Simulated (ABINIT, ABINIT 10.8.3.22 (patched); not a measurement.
**Completion of the band sum in GW: NaMgF3 (Pm-3m)**

Wanted: gap and time of NaMgF3 (Pm-3m) with truncated and completed band sums.

Program: ABINIT 10.8.3.22 (patched build). Level of theory: LDA and many-body steps on it, plane waves. Results are calculated unless marked as measured.

## Step 1: The structure

The structure is cubic, space group Pm-3m (No. 221). Conventional cell: a = 3.951 Å, b = 3.951 Å, c = 3.951 Å, α = 90.00°, β = 90.00°, γ = 90.00°. Na has 12 F at 2.79 Å nearest. Nearest to Mg lie 6 F at 1.98 Å. Nearest to F lie 2 Mg at 1.98 Å and 4 Na at 2.79 Å. Farther neighbours and most contacts between anions are not listed.

The cell and positions are those that the Materials Project relaxed with its own functionals (PBE, PBE+U or r2SCAN), kept fixed.

## Step 2: Empty states on the mesh, 2×2×2 mesh, 72 bands

This step: ABINIT 10.8.3.22 (patched build); DFT, LDA, plane waves, norm-conserving pseudopotentials.

The sums over transitions need many empty states on a uniform mesh; this step solves for them.

Input file run.abi:

```
acell 3*1.0 Angstrom
rprim 
  3.950839000000 0.000000000000 0.000000000000
  0.000000000000 3.950839000000 0.000000000000
  0.000000000000 0.000000000000 3.950839000000
ntypat 3
znucl 11 12 9
natom 5
typat 1 2 3 3 3
xred 
  0.000000000000 0.000000000000 0.000000000000
  0.500000000000 0.500000000000 0.500000000000
  0.500000000000 0.500000000000 0.000000000000
  0.500000000000 0.000000000000 0.500000000000
  0.000000000000 0.500000000000 0.500000000000
pp_dirpath "pseudos"
pseudos "Na.upf, Mg.upf, F.upf"
ecut 38
ngkpt 2 2 2
nshiftk 1
shiftk 0 0 0
kptopt 1
chksymbreak 0
iscf -2
irdden 1
istwfk *1
nband 72
nbdbuf 6
tolwfr 1e-09
nstep 60
prtvol 0
indata_prefix "in"
outdata_prefix "out"
tmpdata_prefix "tmp"
```

Run with:

```bash
> abinit run.abi > log
```

Numbers of over 12 decimals in the logs are rounded to 6 here.

Log:

```text
.Version 10.8.3.22 of ABINIT. v10.8.2 released Aug 2026.

 Symmetries : space group Pm -3 m (#221); Bravais cP (primitive cubic)
[... echo of the input left out ...]
== DATASET  1 ==================================================================
-   mpi_nproc: 1, omp_nthreads: -1 (-1 if OMP is not activated)

--- !DatasetInfo
iteration_state: {dtset: 1, }
dimensions: {natom: 5, nkpt: 4, mband: 72, nsppol: 1, nspinor: 1, nspden: 1, mpw: 4700, }
cutoff_energies: {ecut:  38.0, pawecutdg:  -1.0, }
[...]
1.53053    1.53053    1.56971    1.56971    1.56971    1.59272    1.59272    1.59272
   1.69419    1.69419    1.69419    1.75596    1.75596    1.75596    1.77709    1.77709
 prteigrs : prtvol=0 or 1, do not print more k-points.

== END DATASET(S) ==============================================================
================================================================================

 -outvars: echo values of variables after computation  --------
            nband          72
             nkpt           4
          spgroup         221
 [... the other variables as echoed above ...]

 Calculation completed.
```

The job ended after 24 s (1 MPI rank of Arm Neoverse V1, shared host; peak memory 0.08 GiB).

Numbers from this step:

* gap: 5.650 eV
* k of the valence top: 0.5, 0.5, 0.5
* k of the conduction bottom: 0, 0, 0
* least direct gap: 6.107 eV
* k points computed: 4
* lowest point of the top converged band, above the valence top: 46.61 eV

On this mesh the gap is 5.650 eV.

The density comes from a self-consistent run that is not shown.

## Step 3: Screening, 2×2×2 mesh, 66 bands, screening to 122.5 eV

The RPA dielectric matrix is built and inverted for each q.

This step: RPA screening on LDA, plane waves, norm-conserving pseudopotentials.

Edit run.abi of step 2 so:

```diff
@@ -23,10 +23,11 @@
 chksymbreak 0
-iscf -2
-irdden 1
 istwfk *1
-nband 72
-nbdbuf 6
-tolwfr 1e-09
-nstep 60
-prtvol 0
+occopt 1
+irdwfk 1
+optdriver 3
+nband 66
+ecuteps 4.5
+inclvkb 2
+awtr 1
+symchi 1
 indata_prefix "in"
```

Run with:

```bash
> abinit run.abi > log
```

Log:

```text
.Version 10.8.3.22 of ABINIT. v10.8.2 released Aug 2026.

 Symmetries : space group Pm -3 m (#221); Bravais cP (primitive cubic)
[... echo of the input left out ...]
== DATASET  1 ==================================================================
-   mpi_nproc: 1, omp_nthreads: -1 (-1 if OMP is not activated)

--- !DatasetInfo
iteration_state: {dtset: 1, }
dimensions: {natom: 5, nkpt: 4, mband: 66, nsppol: 1, nspinor: 1, nspden: 1, mpw: 4700, }
cutoff_energies: {ecut:  38.0, pawecutdg:  -1.0, }
electrons: {nelect:   4.00000000E+01, charge:   0.00000000E+00, occopt:   1.00000000E+00, tsmear:   1.00000000E-02, }

 SCREENING: Calculation of the susceptibility and dielectric matrices

 Based on a program developped by R.W. Godby, V. Olevano, G. Onida, and L. Reining.
 Incorporated in ABINIT by V. Olevano, G.-M. Rignanese, and M. Torrent.
.Using double precision arithmetic ; gwpc =  8

[... cell and pseudopotentials left out ...]
--------------------------------------------------------------------------------

 ==== K-mesh for the wavefunctions ====
 Number of points in the irreducible wedge :     4
[... list of points left out ...]
 Together with 48 symmetry operations and time-reversal symmetry
 yields     8 points in the full Brillouin Zone.

 ==== Q-mesh for the screening function ====
 Number of points in the irreducible wedge :     4
[... list of points left out ...]
 Together with 48 symmetry operations and time-reversal symmetry
 yields     8 points in the full Brillouin Zone.

 setmesh: FFT mesh size selected  =    27x   27x   27
          total number of points  =        19683

 vcoul_init : cutoff-mode = AUXILIARY_FUNCTION
 q-points for optical limit:   1
     1)      0.000010    0.000020    0.000030

- screening: taking advantage of time-reversal symmetry
- Maximum band index for partially occupied states nbvw = 20
- Remaining bands to be divided among processors   nbcw = 46
- Number of bands treated by each node ~46

 Number of electrons calculated from density =   40.0000; Expected =   40.0000
 average of density, n =  0.096116
 r_s =    1.3543
 omega_plasma =   29.9057 [eV]

 calculating chi0 at frequencies [eV] :
  1    0.000000E+00    0.000000E+00
  2    0.000000E+00    2.990565E+01

--------------------------------------------------------------------------------
  q-point number  1        q = ( 0.000000, 0.000000, 0.000000) [r.l.u.]
--------------------------------------------------------------------------------
[... chi0 elements left out ...]
 For q-point:  0.000010 0.000020 0.000030
  dielectric constant =   1.9498
  dielectric constant without local fields =   2.0382

  Average fulfillment of the sum rule on Im[epsilon] for q-point    1 :     29.84  [%]
[... wings left out ...]
  q-point number  2        q = ( 0.500000, 0.000000, 0.000000) [r.l.u.]
--------------------------------------------------------------------------------
[... chi0 elements left out ...]
  Average fulfillment of the sum rule on Im[epsilon] for q-point    2 :     36.97  [%]

 [... 2 further q-points ...]
```

Wall time 15 s (1 MPI rank); peak memory 0.21 GiB.

Numbers from this step:

* ε∞ with local fields, on this mesh, along the program's q direction: 1.950
* the same without local fields: 2.038
* plasma frequency: 29.91 eV
* plane waves in the screening matrix: 179

Local fields lower ε∞ by 4 %. On a Γ-centred mesh this coarse the value itself is usually too large, while a short band sum pulls it down.

## Step 4: 66 bands

The self-energy is evaluated for the states that the input lists, and the levels follow from it, in one-shot runs by the linearised quasiparticle equation.

This step: G0W0 on LDA, plane waves, norm-conserving pseudopotentials.

Edit run.abi of step 3 so:

```diff
@@ -26,8 +26,17 @@
 irdwfk 1
-optdriver 3
+optdriver 4
 nband 66
+gwcalctyp 0
+ecutsigx 38
+symsigma 1
+nkptgw 2
+kptgw 
+  0.5000000000 0.5000000000 0.5000000000
+  0.0000000000 0.0000000000 0.0000000000
+bdgw 
+  18 24
+  18 22
 ecuteps 4.5
-inclvkb 2
-awtr 1
-symchi 1
+irdscr 1
+ppmodel 1
 indata_prefix "in"
```

Run with:

```bash
> abinit run.abi > log
```

Log:

```text
.Version 10.8.3.22 of ABINIT. v10.8.2 released Aug 2026.

 Symmetries : space group Pm -3 m (#221); Bravais cP (primitive cubic)
[... echo of the input left out ...]
== DATASET  1 ==================================================================
-   mpi_nproc: 1, omp_nthreads: -1 (-1 if OMP is not activated)

--- !DatasetInfo
iteration_state: {dtset: 1, }
dimensions: {natom: 5, nkpt: 4, mband: 66, nsppol: 1, nspinor: 1, nspden: 1, mpw: 4700, }
cutoff_energies: {ecut:  38.0, pawecutdg:  -1.0, }
electrons: {nelect:   4.00000000E+01, charge:   0.00000000E+00, occopt:   1.00000000E+00, tsmear:   1.00000000E-02, }

 SIGMA: Calculation of the GW corrections

 Based on a program developped by R.W. Godby, V. Olevano, G. Onida, and L. Reining.
 Incorporated in ABINIT by V. Olevano, G.-M. Rignanese, and M. Torrent.
.Using double precision arithmetic ; gwpc =  8

[... cell and pseudopotentials left out ...]
--------------------------------------------------------------------------------

 ==== K-mesh for the wavefunctions ====
 Number of points in the irreducible wedge :     4
[... list of points left out ...]
 Together with 48 symmetry operations and time-reversal symmetry
 yields     8 points in the full Brillouin Zone.

 ==== Q-mesh for screening function ====
 Number of points in the irreducible wedge :     4
[... list of points left out ...]
 Together with 48 symmetry operations and time-reversal symmetry
 yields     8 points in the full Brillouin Zone.

 vcoul_init : cutoff-mode = AUXILIARY_FUNCTION
 q-points for optical limit:   1
     1)      0.000010    0.000020    0.000030
 setmesh: FFT mesh size selected  =    45x   45x   45
          total number of points  =        91125

 Number of electrons calculated from density =   40.0000; Expected =   40.0000
 average of density, n =  0.096116
 r_s =    1.3543
 omega_plasma =   29.9057 [eV]

 === KS Band Gaps ===
  >>>> For spin  1
   Minimum direct gap =   6.1069 [eV], located at k-point      :   0.0000  0.0000  0.0000
   Fundamental gap    =   5.6505 [eV], Top of valence bands at :   0.5000  0.5000  0.5000
                                       Bottom of conduction at :   0.0000  0.0000  0.0000
 SIGMA fundamental parameters:
 PLASMON POLE MODEL  1
 number of plane-waves for SigmaX                 4697
 number of plane-waves for SigmaC and W            179
 number of plane-waves for wavefunctions          4697
 number of bands                                    66
 number of independent spin polarizations            1
 number of spinorial components                      1
 number of k-points in IBZ                           4
 number of q-points in IBZ                           4
 number of symmetry operations                      48
 number of k-points in BZ                            8
 number of q-points in BZ                            8
 number of frequencies for dSigma/dE                 9
 frequency step for dSigma/dE [eV]                0.25
 number of omega for Sigma on real axis              0
 max omega for Sigma on real axis  [eV]           0.00
 zcut for avoiding poles [eV]                     0.10

 EPSILON^-1 parameters (SCR file):
 dimension of the eps^-1 matrix on file            179
 dimension of the eps^-1 matrix used               179
 number of plane-waves for wavefunctions          4697
 number of bands                                    66
 number of q-points in IBZ                           4
 number of frequencies                               2
 number of real frequencies                          1
 number of imag frequencies                          1

 matrix elements of self-energy operator (all in [eV])

 Perturbative Calculation

--- !SelfEnergy_ee
iteration_state: {dtset: 1, }
kpoint     : [   0.500,    0.500,    0.500, ]
spin       : 1
KS_gap     :    9.965
QP_gap     :   14.653
Delta_QP_KS:    4.688
data: !SigmaeeData |
     Band     E0 <VxcDFT>   SigX SigC(E0)      Z dSigC/dE  Sig(E)    E-E0       E
       18  -1.120 -22.707 -30.255   4.919   0.821  -0.218 -24.867  -2.160  -3.280
       19  -1.120 -22.707 -30.255   4.919   0.821  -0.218 -24.867  -2.160  -3.280
       20  -1.120 -22.707 -30.255   4.919   0.821  -0.218 -24.867  -2.160  -3.280
       21   8.845  -8.476  -3.052  -2.633   0.906  -0.104  -5.948   2.528  11.373
       22  11.369 -10.675  -4.721  -2.789   0.894  -0.118  -7.845   2.830  14.200
       23  11.369 -10.675  -4.721  -2.789   0.894  -0.118  -7.845   2.830  14.200
[...]
--- !SelfEnergy_ee
iteration_state: {dtset: 1, }
kpoint     : [   0.000,    0.000,    0.000, ]
spin       : 1
KS_gap     :    6.107
QP_gap     :   10.581
Delta_QP_KS:    4.474
data: !SigmaeeData |
     Band     E0 <VxcDFT>   SigX SigC(E0)      Z dSigC/dE  Sig(E)    E-E0       E
[...]
20  -1.576 -22.397 -29.913   4.841   0.823  -0.215 -24.598  -2.201  -3.777
       21   4.530 -10.163  -5.208  -2.431   0.901  -0.110  -7.889   2.274   6.804
       22  11.776 -12.005  -5.502  -2.873   0.888  -0.127  -8.783   3.222  14.998

== END DATASET(S) ==============================================================
================================================================================

 -outvars: echo values of variables after computation  --------
           etotal      0.0000000000E+00
            nband          66
             nkpt           4
          spgroup         221
 [... the other variables as echoed above ...]

 Calculation completed.
```

Run time: 9 s. Hardware: 1 MPI rank; peak memory 0.25 GiB.

This step gave:

```yaml
g0w0_gap_on_the_points_computed: 10.08 eV
starting_gap_on_the_mesh: 5.650 eV
k_of_the_valence_top: 0.5, 0.5, 0.5
k_of_the_conduction_bottom: 0, 0, 0
z_at_the_valence_top: 0.821
z_at_the_conduction_bottom: 0.901
least_direct_g0w0_gap_on_the_computed_points: 10.58 eV
```

The gap on the mesh goes from 5.65 eV to 10.08 eV, a correction of +4.43 eV.

## Step 5: Screening, 2×2×2 mesh, 28 bands, screening to 122.5 eV

This step: RPA screening on LDA, plane waves, norm-conserving pseudopotentials.

Edit run.abi of step 4 so:

```diff
@@ -26,17 +26,8 @@
 irdwfk 1
-optdriver 4
-nband 66
-gwcalctyp 0
-ecutsigx 38
-symsigma 1
-nkptgw 2
-kptgw 
-  0.5000000000 0.5000000000 0.5000000000
-  0.0000000000 0.0000000000 0.0000000000
-bdgw 
-  18 24
-  18 22
+optdriver 3
+nband 28
 ecuteps 4.5
-irdscr 1
-ppmodel 1
+inclvkb 2
+awtr 1
+symchi 1
 indata_prefix "in"
```

Run with:

```bash
> abinit run.abi > log
```

Log:

```text
.Version 10.8.3.22 of ABINIT. v10.8.2 released Aug 2026.

 Symmetries : space group Pm -3 m (#221); Bravais cP (primitive cubic)
[... echo of the input left out ...]
== DATASET  1 ==================================================================
-   mpi_nproc: 1, omp_nthreads: -1 (-1 if OMP is not activated)

--- !DatasetInfo
iteration_state: {dtset: 1, }
dimensions: {natom: 5, nkpt: 4, mband: 28, nsppol: 1, nspinor: 1, nspden: 1, mpw: 4700, }
cutoff_energies: {ecut:  38.0, pawecutdg:  -1.0, }
electrons: {nelect:   4.00000000E+01, charge:   0.00000000E+00, occopt:   1.00000000E+00, tsmear:   1.00000000E-02, }

 SCREENING: Calculation of the susceptibility and dielectric matrices

 Based on a program developped by R.W. Godby, V. Olevano, G. Onida, and L. Reining.
 Incorporated in ABINIT by V. Olevano, G.-M. Rignanese, and M. Torrent.
.Using double precision arithmetic ; gwpc =  8

[... cell and pseudopotentials left out ...]
--------------------------------------------------------------------------------

 ==== K-mesh for the wavefunctions ====
 Number of points in the irreducible wedge :     4
[... list of points left out ...]
 Together with 48 symmetry operations and time-reversal symmetry
 yields     8 points in the full Brillouin Zone.

 ==== Q-mesh for the screening function ====
 Number of points in the irreducible wedge :     4
[... list of points left out ...]
 Together with 48 symmetry operations and time-reversal symmetry
 yields     8 points in the full Brillouin Zone.

 setmesh: FFT mesh size selected  =    27x   27x   27
          total number of points  =        19683

 vcoul_init : cutoff-mode = AUXILIARY_FUNCTION
 q-points for optical limit:   1
     1)      0.000010    0.000020    0.000030

- screening: taking advantage of time-reversal symmetry
- Maximum band index for partially occupied states nbvw = 20
- Remaining bands to be divided among processors   nbcw = 8
- Number of bands treated by each node ~8

 Number of electrons calculated from density =   40.0000; Expected =   40.0000
 average of density, n =  0.096116
 r_s =    1.3543
 omega_plasma =   29.9057 [eV]

 calculating chi0 at frequencies [eV] :
  1    0.000000E+00    0.000000E+00
  2    0.000000E+00    2.990565E+01

--------------------------------------------------------------------------------
  q-point number  1        q = ( 0.000000, 0.000000, 0.000000) [r.l.u.]
--------------------------------------------------------------------------------
[... chi0 elements left out ...]
 For q-point:  0.000010 0.000020 0.000030
  dielectric constant =   1.6797
  dielectric constant without local fields =   1.7107

  Average fulfillment of the sum rule on Im[epsilon] for q-point    1 :      5.80  [%]
[... wings left out ...]
  q-point number  2        q = ( 0.500000, 0.000000, 0.000000) [r.l.u.]
--------------------------------------------------------------------------------
[... chi0 elements left out ...]
  Average fulfillment of the sum rule on Im[epsilon] for q-point    2 :      8.92  [%]

 [... 2 further q-points ...]
```

The job ended after 4.9 s (1 MPI rank; peak memory 0.2 GiB).

This step gave:

```
ε∞ with local fields, on this mesh, along the program's q direction : 1.680
the same without local fields                                       : 1.711
plasma frequency                                                    : 29.91 eV
plane waves in the screening matrix                                 : 179
```

(Continued in part 2 of 2.)

[Paths, hosts, dates, memory and timing lines, banners, echoed tables and standing remarks are left out of the program output.]

[Logs are printed without paths, hosts, clocks, repeated set-up lines and the standing remarks that a program may print on its own settings, such as how far it seeks lower states.]

[Runs of the session that timed out or met a known fault of the program may be left out.]

[Hosts, paths, dates, database ids (printed as entryN), source tags and the programs' standing remarks are cut or masked in the printed files.]

[G0W0 gaps are taken among the corrected bands and points alone; a level outside them can change the order at an edge.]

[Where the unnamed code stands beside ABINIT at settings called matched, ABINIT's density can come from a denser mesh and the files from another edition; pairs whose starting gaps differed by over 0.03 eV were left out, so agreement reads better than it is.]
